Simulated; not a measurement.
# MgF2 (P4_2/mnm): V_F-V_Mg, q = −2, part 2 of 2

Aim: the structure, spin and electronic states of V_F-V_Mg in MgF2 (P4_2/mnm) with charge −2. The model is a cell of 72 host atoms with 1 F and 1 Mg taken out.

Plane-wave PAW DFT, PBEsol; relaxation and single points of a defect supercell at fixed charge in a uniform background.

So far: The structure; Relaxation, PBEsol.

## Step 3: Levels and charges at this geometry

Level of this step: plane-wave PAW DFT, PBEsol; single point of a charged defect supercell on the structure relaxed with PBEsol; PAW set soft_1.

Defect states can disperse in a cell of this size, so the energy is taken again at a 2×2×2 shifted mesh, on the relaxed structure. This run also reports how far each state near the gap is spread, and the spin density at the nuclei.

The sampling is now a 2×2×2 shifted mesh.

The input, qm2_M1.point/input.yaml:

```yaml
crystal:
  checkpoint: "../qm2_M1.relax.run"
  host: checkpoint
total_charge: -2
basis:
  ecutwfc: 420
  xc_grid: 2
hamiltonian:
  xc: pbesol
  pseudopotentials: { kind: paw, paw: { folder: soft_1 }, xc_functional: pbe }
kpoints:
  mp_grid: { grid: [2, 2, 2], shift: [0.5, 0.5, 0.5] }
magnetization:
  spin_polarized: true
  initial_magnetization: 1
  spin_locking: { lock_magnetization: hard }
scf:
  occupations: { method: fermi_dirac, width: 0.01 }
  max_iter: 60
output:
  forces: true
  eigenvalues: true
  charged_corrections:
    epsilon: [2.03, 2.03, 2.06]
    static_epsilon: [5.73, 5.73, 4.84]
    defect_position: [0.325866, 0.674134, 0.5]
  eigenstates: { localisation: true }
  populations: true
  efg: {}
checkpoint:
  read: "../qm2_M1.relax.run"
  write: "../qm2_M1.point.run"
  compress: false
  write_wavefunctions: false
  write_every: 100000
```

Launch:

```bash
dft run input.yaml --threads 8 --pin off --max-ram 15073MiB --backend cpu --events-out ev --progress --plain --runs-dir out
```

Numbers of over 12 decimals in the logs are rounded to 6 here.

Output:

```text
[...]
crystal.checkpoint: the structure is that of <dir>, a `relax` run, at its step 5: its result, under pbesol at a charge of -2 e; 70 atoms read, 0 with a starting moment; crystal.structure_sha256 for this input is
[...]
Crystal: 70 atoms, lattice volume = 791.292 Å³
Basis set: ecut = 420 eV, 15483 PW (Γ), exchange–correlation on 128×128×128 points (8 copies of the dense FFT grid, shifted against one another)
Bands: 351, of which v1, the nominal top of the filled ones, is band 281 counted from 1 (280 counted from 0)
Symmetry: 1 space group operations
[...]
k-points: 4 of 8 (time reversal used)
[...]
Stability of the state it starts from, as read at its close in the collinear treatment: not read negative (Ritz values of 1 − χ₀K, real part plus size of imaginary part, from 1.0 to 1.2, by its mixing steps under no symmetry); [...]
Starting moments: Σ|m| = 1 μB on 70 of 70 sites; this step starts from the density that it was given
[...]
iter 1 solved again at ethr=4.48e-8 eV; its pass at ethr=3.10e-3 eV (dr2=2.51e-4 eV) is discarded
[...]
SCF iter   5: F=-81697.207506 eV  HF=-81697.207506 eV  |F-HF|=8.59e-10  |Δ(HF+E_count)|=   2.85e-9  Δρ=3.34e-7 (↑3.25e-7 ↓3.34e-7)  dr2=2.50e-9  dr2_m=5.00e-11  M=1.000 μB ∫|m|=1.013 μB  ethr=4.52e-12  ⟨swp⟩=4.0  Hψ=7602  notcnv=0
SCF 1 converged in 5 iterations: F = -81697.207506 eV  dr2 = 2.50e-9
[...]
SCF converged after 5 iterations
Magnetization: 1.0000 μB (281.0000 up, 280.0000 down)
Absolute magnetization: 1.0111 μB (∫|ρ↑−ρ↓|, with the PAW one-centre terms)
[...]
Per-site moments (μB) at R_I (Å): [(0.000731943, 0.815421), (5.7061329303925215e-5, 0.811767), (0.000559947, 0.823485), [... 67 left out ...]
Free energy (F): -81697.207506 eV
[...]
Internal energy: -81697.207506 eV  (E = F + TS)
E sigma→0 (E₀):  -81697.207506 eV
Fermi energy:    8.320225 (↑ 8.621839, ↓ 5.711855) eV
[...]
--- Forces (eV/Å), atoms counted from 1 ---
  atom   1  Mg     0.00246726     0.00022446     0.00082848
  atom   2  Mg     0.00103702    -0.00110617     0.00027972
  [... 16 atoms left out ...]
  atom  19  Mg     0.00055331    -0.00069002     0.00491261
  [... 6 atoms left out ...]
  atom  26  F     -0.00376761     0.00052065     0.00287571
  atom  27  F      0.00056239     0.00395664     0.00355545
  atom  28  F      0.00283230     0.00030073    -0.00094367
  atom  29  Mg     0.00048156    -0.00017357    -0.00465825
  [... 1 atom left out ...]
  atom  31  F     -0.00429771    -0.00050560    -0.00324229
  atom  32  F      0.00081153     0.00007773     0.00362700
  atom  33  F     -0.00055321     0.00247307    -0.00183704
  [... 26 atoms left out ...]
  atom  60  Mg    -0.00170814     0.00143887     0.00222658
  [... 5 atoms left out ...]
  atom  66  Mg    -0.00179221     0.00122331    -0.00226410
  [... 4 atoms left out ...]
  max |Σ_I F_I| component: 1.87e-6 eV/Å
--- PAW observables at the nuclei: V_zz in 10²¹ V/m², potentials from the cell's mean, atoms counted from 1 ---
  [... 36 lines on atoms farther from the defect left out ...]
  atom  19  Mg V_zz =    +0.997335   η = 0.4398   by run symmetry: allowed
            electrostatic potential = -1100.456180 V   contact ρ = 7790.772811 e/Å³   contact ρ_s (e/Å³): all electrons +0.025469, valence +0.025077
  [... 12 lines on atoms farther from the defect left out ...]
  atom  26  F  V_zz =    +5.271251   η = 0.1384   by run symmetry: allowed
[...]
atom  27  F  V_zz =    +5.273568   η = 0.1382   by run symmetry: allowed
[...]
atom  28  F  V_zz =    +3.861203   η = 0.3782   by run symmetry: allowed
[...]
atom  29  Mg V_zz =    +0.997690   η = 0.4385   by run symmetry: allowed
[...]
atom  31  F  V_zz =    +5.271863   η = 0.1389   by run symmetry: allowed
[...]
atom  32  F  V_zz =    -4.742010   η = 0.1613   by run symmetry: allowed
[...]
atom  33  F  V_zz =    +5.270633   η = 0.1386   by run symmetry: allowed
[...]
atom  60  Mg V_zz =    +1.174954   η = 0.3067   by run symmetry: allowed
[...]
atom  66  Mg V_zz =    +1.175015   η = 0.3075   by run symmetry: allowed
[...]
F Makov-Payne    = n/a  (the rows are of the electrons' constant alone; dft place-levels tells what screens the charge)
[...]
--- Band table (eV; the first three rows and the last of 8) ---
[...]
[... further k-points left out ...]
--- Löwdin populations: 70 sites ---
  site symbol       q [e]    m [muB]
     0     Mg      8.3501     0.0019
     1     Mg      8.3489     0.0004
  [... 16 atoms left out ...]
    18     Mg      8.3494     0.0068
  [... 6 atoms left out ...]
    25      F      7.7951     0.0023
    26      F      7.7951     0.0023
    27      F      7.7857     0.0003
    28     Mg      8.3494     0.0068
  [... 1 atom left out ...]
    30      F      7.7951     0.0023
    31      F      7.7847     0.0084
    32      F      7.7951     0.0023
  [... 26 atoms left out ...]
    59     Mg      8.5854     0.2799
  [... 5 atoms left out ...]
    65     Mg      8.5853     0.2799
  [... 4 atoms left out ...]
  spilling = 0.004807 (of n_electrons = 561.000000)
```

Elapsed: 84 s, on 8 threads of Arm Neoverse V2, shared host; peak memory 8.7 GiB; 9.7 min of CPU time.

Under PBEsol at a 2×2×2 shifted mesh the largest force component on this structure is 0.00 eV/Å.

From eigenstates.tsv, first k-point; energies on the run's zero. The participation number counts the atoms that a state is spread over, of 70; bands count from 0.

| spin | band | energy (eV) | occupation | participation | largest share on | share |
| --- | --- | --- | --- | --- | --- | --- |
| down | 274 | 2.285 | 1.00 | 5.9 | F31 | 0.21 |
| down | 275 | 2.303 | 1.00 | 5.6 | F33 | 0.22 |
| down | 276 | 2.324 | 1.00 | 5.4 | F27 | 0.22 |
| down | 277 | 2.413 | 1.00 | 5.1 | F28 | 0.37 |
| down | 278 | 2.447 | 1.00 | 6.0 | F33 | 0.20 |
| down | 279 | 2.510 | 1.00 | 5.1 | F28 | 0.35 |
| down | 280 | 8.915 | 0.00 | 20.2 | Mg60 | 0.13 |
| down | 281 | 9.797 | 0.00 | 36.2 | Mg60 | 0.09 |
| down | 282 | 10.536 | 0.00 | 54.0 | F15 | 0.03 |
| down | 283 | 10.633 | 0.00 | 56.6 | F4 | 0.03 |
| down | 284 | 11.048 | 0.00 | 46.5 | F38 | 0.04 |
| up | 275 | 2.291 | 1.00 | 5.6 | F33 | 0.22 |
| up | 276 | 2.315 | 1.00 | 5.4 | F27 | 0.22 |
| up | 277 | 2.410 | 1.00 | 5.1 | F28 | 0.37 |
| up | 278 | 2.442 | 1.00 | 6.0 | F33 | 0.20 |
| up | 279 | 2.507 | 1.00 | 5.0 | F28 | 0.36 |
| up | 280 | 7.728 | 1.00 | 6.2 | Mg60 | 0.27 |
| up | 281 | 9.509 | 0.00 | 63.6 | Mg60 | 0.02 |
| up | 282 | 10.471 | 0.00 | 50.9 | F15 | 0.04 |
| up | 283 | 10.595 | 0.00 | 56.4 | F4 | 0.03 |
| up | 284 | 10.912 | 0.00 | 47.8 | F38 | 0.04 |
| up | 285 | 11.481 | 0.00 | 48.5 | Mg60 | 0.05 |

Under PBEsol at the first k-point of a 2×2×2 shifted mesh, the highest filled state is spin up, spread over 6 of 70 atoms, and the lowest empty one, 1.19 eV above it, is spin down, spread over 20 of 70 atoms.

Valence electrons by atom (Löwdin), nearest atoms first, with the excess over far atoms of the same element, which can also hold differences between inequivalent host sites (the log counts sites from 0):

| atom | distance from the centre (Å) | electrons | excess |
| --- | --- | --- | --- |
| F31 | 2.43 | 7.795 | 0.015 |
| F33 | 2.44 | 7.795 | 0.015 |
| F26 | 2.44 | 7.795 | 0.015 |
| F27 | 2.45 | 7.795 | 0.015 |
| Mg66 | 2.65 | 8.585 | 0.235 |
| Mg60 | 2.66 | 8.585 | 0.235 |
| F28 | 3.08 | 7.786 | 0.005 |
| Mg29 | 3.15 | 8.349 | -0.001 |

The atoms' spheres hold 0.19 of the 1 μB, none over 0.04 μB.

Isotropic hyperfine couplings from the contact spin densities (Fermi contact term with core polarisation, no dipolar part), the largest:

| atom | isotope | distance from the centre (Å) | contact spin density (e/Å³) | A (MHz) |
| --- | --- | --- | --- | --- |
| F46 | 19F | 3.60 | 1.31 | 818.2 |
| F63 | 19F | 3.41 | 0.585 | 364.8 |
| F15 | 19F | 3.40 | 0.585 | 364.6 |
| F69 | 19F | 3.40 | 0.585 | 364.5 |
| F9 | 19F | 3.41 | 0.584 | 364.3 |
| F22 | 19F | 3.27 | 0.242 | 150.9 |
| F32 | 19F | 3.26 | 0.242 | 150.8 |
| Mg60 | 25Mg | 2.66 | 2.55 | -103.3 |
| Mg66 | 25Mg | 2.65 | 2.55 | -103.3 |
| F26 | 19F | 2.44 | 0.118 | 73.7 |

From the caveats of place-levels on the PBEsol run of this state at a 2×2×2 shifted mesh, each cut to its opening words:

- charge −2 (1 μB): it parts from the run at its places by a charge that spreads by about 1.9 Å along one vector (1.6 Å or more is wide), by its potential at epsilon [2.03, 2.03, [...]
- charge −2 (1 μB): flagged: stability check not made

## Step 4: What came out

```yaml
charge: −2
total_moment: 1.00 μB, locked in the input
energy_gained_in_the_first_finished_relaxation_of_this_state_as_set_up: 2.37 eV, from the randomly displaced start
largest_displacement_from_the_ideal_sites: 0.25 Å
atoms_nearest_to_the_centre: F 2.43, F 2.44, F 2.44, F 2.45, Mg 2.65, Mg 2.66 Å
highest_filled_state_at_the_first_k_point: spin up, spread over 6 of 70 atoms
lowest_empty_state_at_the_first_k_point: 1.19 eV above it, spin down, spread over 20 of 70 atoms
largest_contact_hyperfine_coupling: 818 MHz (19F, F46)
```

What this shows: At charge −2 the cell relaxes by 2.37 eV from its start (a figure that depends in part on that start) in its first finished relaxation; after the last one (PBEsol) atoms stand up to 0.25 Å from the ideal sites; at the first k-point the highest filled state is spread over 6 of 70 atoms and the lowest empty one lies 1.19 eV above it. place-levels (PBEsol) holds charge −2 at 1 μB, and puts (−1/−2) at 7.13 eV above the valence top, with a gap of 6.89 eV. The energy fell by 2.366 eV from the randomly displaced start; against the sites as typed, F27 ends farthest off, by 0.25 Å, once the mean shift is taken out. Against a neutral run at the same places, place-levels reads the difference in charge as wide (1.93 Å where it is widest against the cell, wide from 1.61 Å); the carrier so read can be that of either run. Limits: PBEsol makes the gap too small and tends to spread out bound carriers.

[Logs are printed without paths, hosts, clocks, repeated set-up lines and the standing remarks that a program may print on its own settings, such as how far it seeks lower states.]

[Hosts, paths, dates, database ids (printed as entryN), source tags and the programs' standing remarks are cut or masked in the printed files.]

[A defect's name tells the site on which it was built; relaxed atoms can leave that site.]

[For some hosts the program warned that the k-mesh of the response run may be too coarse for force constants and the static dielectric constant; such warnings are not shown here.]
